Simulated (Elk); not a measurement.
## AlP: convergence and level of theory in optics

Settings are changed, step by step, from a base run on AlP. The cell comes from an older database entry, whose edges can differ from later determinations, mostly by under a per cent.

Main program and level: Elk 11.2.3 (patched build); DFT, PBE, all-electron APW+lo, Dirac cores, scalar-relativistic bands, independent-particle optical response without local fields.

Report form: the programs' logs are mostly left out.

The database entry behind the starting cell differs from later determinations by our own check (0.1 to 0.3 % short, probably kX units), so it need not match the best structure at ambient conditions.

## 1. The starting structure

Symmetry: F-43m, No. 216, cubic system. The conventional cell has a = 5.451 Å, b = 5.451 Å, c = 5.451 Å, α = 90.00°, β = 90.00°, γ = 90.00°. Nearest to P lie 4 Al at 2.36 Å. Nearest to Al lie 4 P at 2.36 Å. Farther neighbours are not listed.

## 2. Ground state

First the ground state: is it a metal or has it a gap?

This step: DFT, PBE, all-electron APW+lo, Dirac cores, scalar-relativistic bands, ground state (Elk 11.2.3 (patched build)).

elk.in reads:

```
tasks
  0
  120

xctype
  20

nempty
  12

lorbcnd
  .true.

rgkmax
  7.0

swidth
  0.0018375

maxscl
  100

epsengy
  1e-05

sppath
  './'

avec
  0.000000000000 5.150448552668 5.150448552668
  5.150448552668 0.000000000000 5.150448552668
  5.150448552668 5.150448552668 0.000000000000

atoms
  2
  'P.in'
  1
  0.750000000000 0.750000000000 0.750000000000   0.000 0.000 0.000
  'Al.in'
  1
  0.000000000000 0.000000000000 0.000000000000   0.000 0.000 0.000

ngridk
  11 11 11
```

Command:

```bash
OMP_NUM_THREADS=4 elk
```

It took 13 s on 4 threads of Arm Neoverse V2, shared host; peak memory 0.09 GiB; 47 s of CPU time.

Read-outs, printed or worked out from the files:

```
total energy           : -585.0 Ha
Fermi energy           : 5.159 eV
DOS at the Fermi level : 3.88e-8 states/eV/cell
gap on the k-mesh      : 1.631 eV
direct gap on the mesh : 3.344 eV
```

There is a gap, 1.63 eV on this mesh (points off the mesh can give less), so no carriers' term is needed.

## 3. Independent particles

With the density converged, the vertical transitions are summed over the zone.

This step: DFT, PBE, all-electron APW+lo, Dirac cores, scalar-relativistic bands, independent-particle optical response without local fields (Elk 11.2.3 (patched build)).

Changes to elk.in since step 2:

```diff
@@ -1,4 +1,6 @@
 tasks
-  0
-  120
+  121
+
+optcomp
+  1 1
 
@@ -17,9 +19,7 @@
 swidth
-  0.0018375
+  0.0055124
 
-maxscl
-  100
-
-epsengy
-  1e-05
+wplot
+  400 100 0
+  0.0 0.51449
```

Command:

```bash
OMP_NUM_THREADS=4 elk
```

Elapsed: 1 s, on 4 threads; peak memory 0.04 GiB.

Numbers from this step:

| Item | Value |
| --- | --- |
| electronic dielectric constant ε∞, mean over x, y and z (by symmetry where fewer were run) | 8.591 |
| main peak of Im epsilon, first axis | 4.509 eV |

Values under the direct gap are tails of Lorentzian lines. Im ε, E ∥ x against photon energy; read off at these points:

photon energy (eV), Im ε, E ∥ x and a bar:
```
     0.00        0.0 
     0.50        0.0 
     1.00        0.1 
     1.50        0.2 
     2.00        0.3 
     2.50        0.5 #
     3.00        1.1 #
     3.50        4.2 #####
     4.00       14.3 #################
     4.50       26.0 ##############################
     5.00       19.0 ######################
     5.50       14.8 #################
     5.63       16.7 ###################
     6.00        8.5 ##########
     6.50        7.6 #########
     7.00        5.0 ######
     7.50        4.6 #####
     8.00        3.8 ####
     8.50        2.2 ###
     9.00        2.1 ##
     9.50        1.7 ##
    10.00        1.4 ##
    10.50        1.1 #
    11.00        0.7 #
    11.50        0.6 #
    12.00        0.6 #
    12.50        0.5 #
    13.00        0.3 
    13.50        0.3
```

The Im ε, E ∥ x has its highest peak at 4.51 eV. 

## 4. Scissors of 0.25 eV

A scissors shift moves all empty bands up rigidly, as a cheap stand-in for the quasiparticle correction.

Changes to elk.in since step 3:

```diff
@@ -25,2 +25,5 @@
 
+scissor
+  0.009187
+
 sppath
```

Command:

```bash
OMP_NUM_THREADS=4 elk
```

Elapsed: 1.1 s, on 4 threads; peak memory 0.04 GiB.

This step gave:

```
electronic dielectric constant ε∞, mean over x, y and z (by symmetry where fewer were run) : 8.230
main peak of Im epsilon, first axis                                                        : 4.758 eV
```

The runs together. Table of Im ε by photon energy; read off at these points:

| photon energy (eV) | base run | scissors of 0.25 eV |
| --- | --- | --- |
| 0.00 | 0 | 0 |
| 0.50 | 0.0493 | 0.0419 |
| 1.00 | 0.106 | 0.0897 |
| 1.50 | 0.182 | 0.151 |
| 2.00 | 0.300 | 0.242 |
| 2.50 | 0.518 | 0.396 |
| 3.00 | 1.08 | 0.725 |
| 3.50 | 4.22 | 1.93 |
| 4.00 | 14.3 | 9.33 |
| 4.50 | 26.0 | 22.7 |
| 4.76 | 20.1 | 26.1 |
| 5.00 | 19.0 | 20.2 |
| 5.50 | 14.8 | 15.9 |
| 5.63 | 16.7 | 14.4 |
| 6.00 | 8.51 | 14.1 |
| 6.50 | 7.56 | 7.69 |
| 7.00 | 4.97 | 5.03 |
| 7.50 | 4.65 | 4.68 |
| 8.00 | 3.83 | 4.13 |
| 8.50 | 2.24 | 2.49 |
| 9.00 | 2.14 | 1.91 |
| 9.50 | 1.68 | 1.98 |
| 10.00 | 1.40 | 1.16 |
| 10.50 | 1.07 | 1.52 |
| 11.00 | 0.712 | 0.751 |
| 11.50 | 0.622 | 0.817 |
| 12.00 | 0.639 | 0.549 |
| 12.50 | 0.453 | 0.499 |
| 13.00 | 0.342 | 0.445 |
| 13.50 | 0.333 | 0.341 |

ε∞ goes from 8.59 to 8.23 and the main peak goes from 4.51 to 4.76 eV, at about the same cost with the bands' step included (this step alone took 1.1 s, against 1 s).

The Im ε (base run) has its highest peak at 4.51 eV. 

## 5. Scissors of 0.5 eV

Changes to elk.in since step 4:

```diff
@@ -26,3 +26,3 @@
 scissor
-  0.009187
+  0.018375
```

Command:

```bash
OMP_NUM_THREADS=4 elk
```

The job ended after 1.1 s (4 threads; peak memory 0.04 GiB).

This step gave:

* electronic dielectric constant ε∞, mean over x, y and z (by symmetry where fewer were run): 7.902
* main peak of Im epsilon, first axis: 5.008 eV

The runs together. The Im ε by photon energy; read off at these points:

| photon energy (eV) | base run | scissors of 0.5 eV |
| --- | --- | --- |
| 0.00 | 0 | 0 |
| 0.50 | 0.0493 | 0.0360 |
| 1.00 | 0.106 | 0.0765 |
| 1.50 | 0.182 | 0.127 |
| 2.00 | 0.300 | 0.199 |
| 2.50 | 0.518 | 0.313 |
| 3.00 | 1.08 | 0.529 |
| 3.50 | 4.22 | 1.09 |
| 4.00 | 14.3 | 4.24 |
| 4.50 | 26.0 | 14.3 |
| 5.00 | 19.0 | 26.0 |
| 5.50 | 14.8 | 19.0 |
| 5.63 | 16.7 | 16.9 |
| 6.00 | 8.51 | 14.8 |
| 6.50 | 7.56 | 8.51 |
| 7.00 | 4.97 | 7.58 |
| 7.50 | 4.65 | 4.97 |
| 8.00 | 3.83 | 4.65 |
| 8.50 | 2.24 | 3.83 |
| 9.00 | 2.14 | 2.24 |
| 9.50 | 1.68 | 2.14 |
| 10.00 | 1.40 | 1.68 |
| 10.50 | 1.07 | 1.41 |
| 11.00 | 0.712 | 1.07 |
| 11.50 | 0.622 | 0.714 |
| 12.00 | 0.639 | 0.623 |
| 12.50 | 0.453 | 0.640 |
| 13.00 | 0.342 | 0.454 |
| 13.50 | 0.333 | 0.343 |

ε∞ goes from 8.59 to 7.90 and the main peak goes from 4.51 to 5.01 eV, at about the same cost with the bands' step included (this step alone took 1.1 s, against 1 s).

The Im ε (base run) has its highest peak at 4.51 eV. 

## 6. Scissors of 0.75 eV

The gap is opened by hand; the transitions move up and the static response falls.

Changes to elk.in since step 5:

```diff
@@ -26,3 +26,3 @@
 scissor
-  0.018375
+  0.027562
```

Command:

```bash
OMP_NUM_THREADS=4 elk
```

Run time: 1 s. Hardware: 4 threads; peak memory 0.04 GiB.

This step gave:

```
electronic dielectric constant ε∞, mean over x, y and z (by symmetry where fewer were run) : 7.604
main peak of Im epsilon, first axis                                                        : 5.259 eV
```

The runs together. Table of Im ε by photon energy; read off at these points:

| photon energy (eV) | base run | scissors of 0.75 eV |
| --- | --- | --- |
| 0.00 | 0 | 0 |
| 0.50 | 0.0493 | 0.0312 |
| 1.00 | 0.106 | 0.0659 |
| 1.50 | 0.182 | 0.108 |
| 2.00 | 0.300 | 0.166 |
| 2.50 | 0.518 | 0.254 |
| 3.00 | 1.08 | 0.406 |
| 3.50 | 4.22 | 0.733 |
| 4.00 | 14.3 | 1.94 |
| 4.50 | 26.0 | 9.33 |
| 5.00 | 19.0 | 22.7 |
| 5.25 | 15.9 | 26.0 |
| 5.50 | 14.8 | 20.2 |
| 5.63 | 16.7 | 20.9 |
| 6.00 | 8.51 | 15.9 |
| 6.50 | 7.56 | 14.1 |
| 7.00 | 4.97 | 7.69 |
| 7.50 | 4.65 | 5.04 |
| 8.00 | 3.83 | 4.68 |
| 8.50 | 2.24 | 4.14 |
| 9.00 | 2.14 | 2.49 |
| 9.50 | 1.68 | 1.91 |
| 10.00 | 1.40 | 1.98 |
| 10.50 | 1.07 | 1.16 |
| 11.00 | 0.712 | 1.52 |
| 11.50 | 0.622 | 0.752 |
| 12.00 | 0.639 | 0.818 |
| 12.50 | 0.453 | 0.550 |
| 13.00 | 0.342 | 0.501 |
| 13.50 | 0.333 | 0.446 |

ε∞ goes from 8.59 to 7.60 and the main peak goes from 4.51 to 5.26 eV, at about the same cost with the bands' step included (this step alone took 1 s, against 1 s).

The Im ε (base run) has its highest peak at 4.51 eV. 

## 7. Scissors of 1 eV

Changes to elk.in since step 6:

```diff
@@ -26,3 +26,3 @@
 scissor
-  0.027562
+  0.036749
```

Command:

```bash
OMP_NUM_THREADS=4 elk
```

It took 1.1 s on 4 threads; peak memory 0.04 GiB; 4.2 s of CPU time.

This step gave:

```
electronic dielectric constant ε∞, mean over x, y and z (by symmetry where fewer were run) : 7.331
main peak of Im epsilon, first axis                                                        : 5.509 eV
```

The runs together. Im ε against photon energy; read off at these points:

| photon energy (eV) | base run | scissors of 1 eV |
| --- | --- | --- |
| 0.00 | 0 | 0 |
| 0.50 | 0.0493 | 0.0272 |
| 1.00 | 0.106 | 0.0572 |
| 1.50 | 0.182 | 0.0932 |
| 2.00 | 0.300 | 0.141 |
| 2.50 | 0.518 | 0.210 |
| 3.00 | 1.08 | 0.322 |
| 3.50 | 4.22 | 0.537 |
| 4.00 | 14.3 | 1.10 |
| 4.50 | 26.0 | 4.25 |
| 5.00 | 19.0 | 14.3 |
| 5.50 | 14.8 | 26.0 |
| 5.63 | 16.7 | 22.9 |
| 6.00 | 8.51 | 19.0 |
| 6.50 | 7.56 | 14.8 |
| 7.00 | 4.97 | 8.51 |
| 7.50 | 4.65 | 7.57 |
| 8.00 | 3.83 | 4.98 |
| 8.50 | 2.24 | 4.65 |
| 9.00 | 2.14 | 3.84 |
| 9.50 | 1.68 | 2.24 |
| 10.00 | 1.40 | 2.14 |
| 10.50 | 1.07 | 1.68 |
| 11.00 | 0.712 | 1.41 |
| 11.50 | 0.622 | 1.07 |
| 12.00 | 0.639 | 0.714 |
| 12.50 | 0.453 | 0.624 |
| 13.00 | 0.342 | 0.640 |
| 13.50 | 0.333 | 0.454 |

ε∞ goes from 8.59 to 7.33 and the main peak goes from 4.51 to 5.51 eV, at about the same cost with the bands' step included (this step alone took 1.1 s, against 1 s).

The Im ε (base run) has its highest peak at 4.51 eV. 

## 8. Scissors of 1.5 eV

Changes to elk.in since step 7:

```diff
@@ -26,3 +26,3 @@
 scissor
-  0.036749
+  0.055124
```

Command:

```bash
OMP_NUM_THREADS=4 elk
```

It took 1 s on 4 threads; peak memory 0.04 GiB.

This step gave:

- electronic dielectric constant ε∞, mean over x, y and z (by symmetry where fewer were run): 6.850
- main peak of Im epsilon, first axis: 6.009 eV

The runs together. Table of Im ε by photon energy; read off at these points:

| photon energy (eV) | base run | scissors of 1.5 eV |
| --- | --- | --- |
| 0.00 | 0 | 0 |
| 0.50 | 0.0493 | 0.0211 |
| 1.00 | 0.106 | 0.0440 |
| 1.50 | 0.182 | 0.0707 |
| 2.00 | 0.300 | 0.104 |
| 2.50 | 0.518 | 0.150 |
| 3.00 | 1.08 | 0.218 |
| 3.50 | 4.22 | 0.329 |
| 4.00 | 14.3 | 0.543 |
| 4.50 | 26.0 | 1.10 |
| 5.00 | 19.0 | 4.24 |
| 5.50 | 14.8 | 14.3 |
| 5.63 | 16.7 | 20.0 |
| 6.00 | 8.51 | 26.0 |
| 6.50 | 7.56 | 19.0 |
| 7.00 | 4.97 | 14.8 |
| 7.50 | 4.65 | 8.51 |
| 8.00 | 3.83 | 7.57 |
| 8.50 | 2.24 | 4.98 |
| 9.00 | 2.14 | 4.66 |
| 9.50 | 1.68 | 3.83 |
| 10.00 | 1.40 | 2.24 |
| 10.50 | 1.07 | 2.15 |
| 11.00 | 0.712 | 1.68 |
| 11.50 | 0.622 | 1.41 |
| 12.00 | 0.639 | 1.08 |
| 12.50 | 0.453 | 0.715 |
| 13.00 | 0.342 | 0.625 |
| 13.50 | 0.333 | 0.641 |

ε∞ goes from 8.59 to 6.85 and the main peak goes from 4.51 to 6.01 eV, at about the same cost with the bands' step included (this step alone took 1 s, against 1 s).

The Im ε (base run) has its highest peak at 4.51 eV. 

## 9. Scissors of 2 eV

Changes to elk.in since step 8:

```diff
@@ -26,3 +26,3 @@
 scissor
-  0.055124
+  0.073499
```

Command:

```bash
OMP_NUM_THREADS=4 elk
```

Elapsed: 1.1 s, on 4 threads; peak memory 0.04 GiB.

This step gave:

| Property | Result |
| --- | --- |
| electronic dielectric constant ε∞, mean over x, y and z (by symmetry where fewer were run) | 6.439 |
| main peak of Im epsilon, first axis | 6.508 eV |

The runs together. Im ε against photon energy; read off at these points:

| photon energy (eV) | base run | scissors of 2 eV |
| --- | --- | --- |
| 0.00 | 0 | 0 |
| 0.50 | 0.0493 | 0.0167 |
| 1.00 | 0.106 | 0.0346 |
| 1.50 | 0.182 | 0.0550 |
| 2.00 | 0.300 | 0.0799 |
| 2.50 | 0.518 | 0.112 |
| 3.00 | 1.08 | 0.157 |
| 3.50 | 4.22 | 0.223 |
| 4.00 | 14.3 | 0.334 |
| 4.50 | 26.0 | 0.547 |
| 5.00 | 19.0 | 1.10 |
| 5.50 | 14.8 | 4.25 |
| 5.63 | 16.7 | 7.07 |
| 6.00 | 8.51 | 14.3 |
| 6.50 | 7.56 | 26.0 |
| 7.00 | 4.97 | 19.0 |
| 7.50 | 4.65 | 14.8 |
| 8.00 | 3.83 | 8.52 |
| 8.50 | 2.24 | 7.58 |
| 9.00 | 2.14 | 4.98 |
| 9.50 | 1.68 | 4.66 |
| 10.00 | 1.40 | 3.83 |
| 10.50 | 1.07 | 2.25 |
| 11.00 | 0.712 | 2.14 |
| 11.50 | 0.622 | 1.68 |
| 12.00 | 0.639 | 1.41 |
| 12.50 | 0.453 | 1.08 |
| 13.00 | 0.342 | 0.716 |
| 13.50 | 0.333 | 0.625 |

ε∞ goes from 8.59 to 6.44 and the main peak goes from 4.51 to 6.51 eV, at about the same cost with the bands' step included (this step alone took 1.1 s, against 1 s).

The Im ε (base run) has its highest peak at 4.51 eV. 

## 10. Scissors of 3 eV

Changes to elk.in since step 9:

```diff
@@ -26,3 +26,3 @@
 scissor
-  0.073499
+  0.110248
```

Command:

```bash
OMP_NUM_THREADS=4 elk
```

Run time: 1.1 s. Hardware: 4 threads; peak memory 0.04 GiB.

Read-outs, printed or worked out from the files:

| Quantity | Value |
| --- | --- |
| electronic dielectric constant ε∞, mean over x, y and z (by symmetry where fewer were run) | 5.772 |
| main peak of Im epsilon, first axis | 7.510 eV |

The runs together. Table of Im ε by photon energy; read off at these points:

| photon energy (eV) | base run | scissors of 3 eV |
| --- | --- | --- |
| 0.00 | 0 | 0 |
| 0.50 | 0.0493 | 0.0111 |
| 1.00 | 0.106 | 0.0227 |
| 1.50 | 0.182 | 0.0355 |
| 2.00 | 0.300 | 0.0504 |
| 2.50 | 0.518 | 0.0684 |
| 3.00 | 1.08 | 0.0912 |
| 3.50 | 4.22 | 0.122 |
| 4.00 | 14.3 | 0.165 |
| 4.50 | 26.0 | 0.231 |
| 5.00 | 19.0 | 0.340 |
| 5.50 | 14.8 | 0.553 |
| 5.63 | 16.7 | 0.643 |
| 6.00 | 8.51 | 1.11 |
| 6.50 | 7.56 | 4.26 |
| 7.00 | 4.97 | 14.3 |
| 7.50 | 4.65 | 26.0 |
| 8.00 | 3.83 | 19.0 |
| 8.50 | 2.24 | 14.8 |
| 9.00 | 2.14 | 8.52 |
| 9.50 | 1.68 | 7.57 |
| 10.00 | 1.40 | 4.98 |
| 10.50 | 1.07 | 4.66 |
| 11.00 | 0.712 | 3.84 |
| 11.50 | 0.622 | 2.25 |
| 12.00 | 0.639 | 2.15 |
| 12.50 | 0.453 | 1.68 |
| 13.00 | 0.342 | 1.41 |
| 13.50 | 0.333 | 1.08 |

ε∞ goes from 8.59 to 5.77 and the main peak goes from 4.51 to 7.51 eV, at about the same cost with the bands' step included (this step alone took 1.1 s, against 1 s).

The Im ε (base run) has its highest peak at 4.51 eV. 

## 11. RPA with local fields

Local fields let the induced charge screen the field inside the cell, which as a rule lowers ε, most along directions where the density is uneven.

This step: DFT, PBE, all-electron APW+lo, Dirac cores, scalar-relativistic bands, RPA, optical limit (Elk 11.2.3 (patched build)).

Changes to elk.in since step 10:

```diff
@@ -1,3 +1,9 @@
 tasks
-  121
+  320
+
+fxctype
+  1
+
+gmaxrf
+  2.0
 
@@ -25,5 +31,2 @@
 
-scissor
-  0.110248
-
 sppath
```

Command:

```bash
OMP_NUM_THREADS=4 elk
```

The job ended after 69 s (4 threads; peak memory 0.05 GiB).

Read-outs, printed or worked out from the files:

- electronic dielectric constant ε∞, mean over x, y and z (by symmetry where fewer were run): 7.602
- main peak of Im epsilon, first axis: 4.534 eV

The runs together. Im ε against photon energy; read off at these points:

| photon energy (eV) | base run | RPA with local fields |
| --- | --- | --- |
| 0.00 | 0 | - |
| 0.50 | 0.0493 | 0.0413 |
| 1.00 | 0.106 | 0.0889 |
| 1.50 | 0.182 | 0.152 |
| 2.00 | 0.300 | 0.250 |
| 2.50 | 0.518 | 0.433 |
| 3.00 | 1.08 | 0.907 |
| 3.50 | 4.22 | 3.61 |
| 4.00 | 14.3 | 11.4 |
| 4.50 | 26.0 | 20.7 |
| 5.00 | 19.0 | 16.1 |
| 5.50 | 14.8 | 11.6 |
| 5.63 | 16.7 | 13.7 |
| 6.00 | 8.51 | 8.01 |
| 6.50 | 7.56 | 6.96 |
| 7.00 | 4.97 | 4.53 |
| 7.50 | 4.65 | 4.62 |
| 8.00 | 3.83 | 4.20 |
| 8.50 | 2.24 | 2.46 |
| 9.00 | 2.14 | 2.20 |
| 9.50 | 1.68 | 2.28 |
| 10.00 | 1.40 | 1.47 |
| 10.50 | 1.07 | 1.66 |
| 11.00 | 0.712 | 0.979 |
| 11.50 | 0.622 | 0.953 |
| 12.00 | 0.639 | 0.801 |
| 12.50 | 0.453 | 0.657 |
| 13.00 | 0.342 | 0.508 |
| 13.50 | 0.333 | 0.469 |

ε∞ goes from 8.59 to 7.60 and the main peak goes from 4.51 to 4.53 eV, at 5.9 times the base run's time with the bands' step included (this step alone took 69 s, against 1 s).

The Im ε (base run) has its highest peak at 4.51 eV. 

## 12. RPA with local fields with scissors of 0.5 eV

The induced potential is part of this response.

Changes to elk.in since step 11:

```diff
@@ -31,2 +31,5 @@
 
+scissor
+  0.018375
+
 sppath
```

Command:

```bash
OMP_NUM_THREADS=4 elk
```

Elapsed: 71 s, on 4 threads; peak memory 0.06 GiB; 4.4 min of CPU time.

This step gave:

| Quantity | Value |
| --- | --- |
| electronic dielectric constant ε∞, mean over x, y and z (by symmetry where fewer were run) | 7.036 |
| main peak of Im epsilon, first axis | 5.034 eV |

The runs together. Im ε against photon energy; read off at these points:

| photon energy (eV) | base run | RPA with local fields with scissors of 0.5 eV |
| --- | --- | --- |
| 0.00 | 0 | - |
| 0.50 | 0.0493 | 0.0303 |
| 1.00 | 0.106 | 0.0643 |
| 1.50 | 0.182 | 0.107 |
| 2.00 | 0.300 | 0.167 |
| 2.50 | 0.518 | 0.262 |
| 3.00 | 1.08 | 0.443 |
| 3.50 | 4.22 | 0.916 |
| 4.00 | 14.3 | 3.64 |
| 4.50 | 26.0 | 11.4 |
| 5.00 | 19.0 | 20.8 |
| 5.50 | 14.8 | 16.1 |
| 5.63 | 16.7 | 14.2 |
| 6.00 | 8.51 | 11.7 |
| 6.50 | 7.56 | 8.05 |
| 7.00 | 4.97 | 7.02 |
| 7.50 | 4.65 | 4.57 |
| 8.00 | 3.83 | 4.65 |
| 8.50 | 2.24 | 4.24 |
| 9.00 | 2.14 | 2.48 |
| 9.50 | 1.68 | 2.22 |
| 10.00 | 1.40 | 2.31 |
| 10.50 | 1.07 | 1.49 |
| 11.00 | 0.712 | 1.69 |
| 11.50 | 0.622 | 0.992 |
| 12.00 | 0.639 | 0.967 |
| 12.50 | 0.453 | 0.811 |
| 13.00 | 0.342 | 0.667 |
| 13.50 | 0.333 | 0.515 |

ε∞ goes from 8.59 to 7.04 and the main peak goes from 4.51 to 5.03 eV, at 6.0 times the base run's time with the bands' step included (this step alone took 71 s, against 1 s). Kernel and scissors change together here, so their effects are mixed.

## 13. RPA with local fields with scissors of 1 eV

Changes to elk.in since step 12:

```diff
@@ -32,3 +32,3 @@
 scissor
-  0.018375
+  0.036749
```

Command:

```bash
OMP_NUM_THREADS=4 elk
```

Run time: 70 s. Hardware: 4 threads; peak memory 0.05 GiB; 4.4 min of CPU time.

Read-outs, printed or worked out from the files:

* electronic dielectric constant ε∞, mean over x, y and z (by symmetry where fewer were run): 6.566
* main peak of Im epsilon, first axis: 5.533 eV

The runs together. Table of Im ε by photon energy; read off at these points:

| photon energy (eV) | base run | RPA with local fields with scissors of 1 eV |
| --- | --- | --- |
| 0.00 | 0 | - |
| 0.50 | 0.0493 | 0.0230 |
| 1.00 | 0.106 | 0.0483 |
| 1.50 | 0.182 | 0.0787 |
| 2.00 | 0.300 | 0.119 |
| 2.50 | 0.518 | 0.177 |
| 3.00 | 1.08 | 0.271 |
| 3.50 | 4.22 | 0.450 |
| 4.00 | 14.3 | 0.924 |
| 4.50 | 26.0 | 3.65 |
| 5.00 | 19.0 | 11.4 |
| 5.50 | 14.8 | 20.8 |
| 5.63 | 16.7 | 19.3 |
| 6.00 | 8.51 | 16.2 |
| 6.50 | 7.56 | 11.7 |
| 7.00 | 4.97 | 8.07 |
| 7.50 | 4.65 | 7.04 |
| 8.00 | 3.83 | 4.59 |
| 8.50 | 2.24 | 4.68 |
| 9.00 | 2.14 | 4.27 |
| 9.50 | 1.68 | 2.50 |
| 10.00 | 1.40 | 2.24 |
| 10.50 | 1.07 | 2.34 |
| 11.00 | 0.712 | 1.50 |
| 11.50 | 0.622 | 1.71 |
| 12.00 | 0.639 | 1.00 |
| 12.50 | 0.453 | 0.980 |
| 13.00 | 0.342 | 0.821 |
| 13.50 | 0.333 | 0.676 |

ε∞ goes from 8.59 to 6.57 and the main peak goes from 4.51 to 5.53 eV, at 6.0 times the base run's time with the bands' step included (this step alone took 70 s, against 1 s). Kernel and scissors change together here, so their effects are mixed.

## 14. Cost and result

Times include the step that made the bands; memory is that of the last step alone.

Times are for 4 threads of Arm Neoverse V2, shared host. Results by setting:

| no. | run | electronic dielectric constant ε∞, mean over x, y and z (by symmetry where fewer were run) | main peak of Im epsilon, first axis (eV) | time | memory (GiB) |
| --- | --- | --- | --- | --- | --- |
| 1 | independent particles | 8.591 | 4.509 | 14 s | 0.04 |
| 2 | scissors of 0.25 eV | 8.230 | 4.758 | 14 s | 0.04 |
| 3 | scissors of 0.5 eV | 7.902 | 5.008 | 14 s | 0.04 |
| 4 | scissors of 0.75 eV | 7.604 | 5.259 | 14 s | 0.04 |
| 5 | scissors of 1 eV | 7.331 | 5.509 | 14 s | 0.04 |
| 6 | scissors of 1.5 eV | 6.850 | 6.009 | 14 s | 0.04 |
| 7 | scissors of 2 eV | 6.439 | 6.508 | 14 s | 0.04 |
| 8 | scissors of 3 eV | 5.772 | 7.510 | 14 s | 0.04 |
| 9 | RPA with local fields | 7.602 | 4.534 | 82 s | 0.05 |
| 10 | RPA with local fields with scissors of 0.5 eV | 7.036 | 5.034 | 83 s | 0.06 |
| 11 | RPA with local fields with scissors of 1 eV | 6.566 | 5.533 | 82 s | 0.05 |

## 15. Outcome

```
electronic dielectric constant ε∞, mean over x, y and z (by symmetry where fewer were run) (independent particles) : 8.59
main peak of Im epsilon, first axis                                                                                : 4.51 eV
```

**Reading.** ε∞ moves most in “scissors of 3 eV” (-33 %), “scissors of 2 eV” (-25 %) and “RPA with local fields with scissors of 1 eV” (-24 %). On the mesh the gap is 1.63 eV and the least direct gap 3.34 eV, so on this mesh the band edges lie at different points. Across the runs of step 14 the electronic dielectric constant ε∞, mean over x, y and z (by symmetry where fewer were run) runs from 5.77 (scissors of 3 eV) to 8.59 (independent particles), while the wall time spans a factor of 6.0. In the base spectrum excitons and phonon-assisted transitions are missing, and so are local fields; PBE gaps are as a rule too small, which pulls the onset down and ε∞ up. The sum runs over mesh points, so small or evenly spaced maxima can still be ripples of the mesh.

[Machine, clock and banner lines and Python warnings are left out of the logs.]

[Logs are printed without paths, hosts, clocks, repeated set-up lines and the standing remarks that a program may print on its own settings, such as how far it seeks lower states.]

[Hosts, paths, dates, database ids (printed as entryN), source tags and the programs' standing remarks are cut or masked in the printed files.]
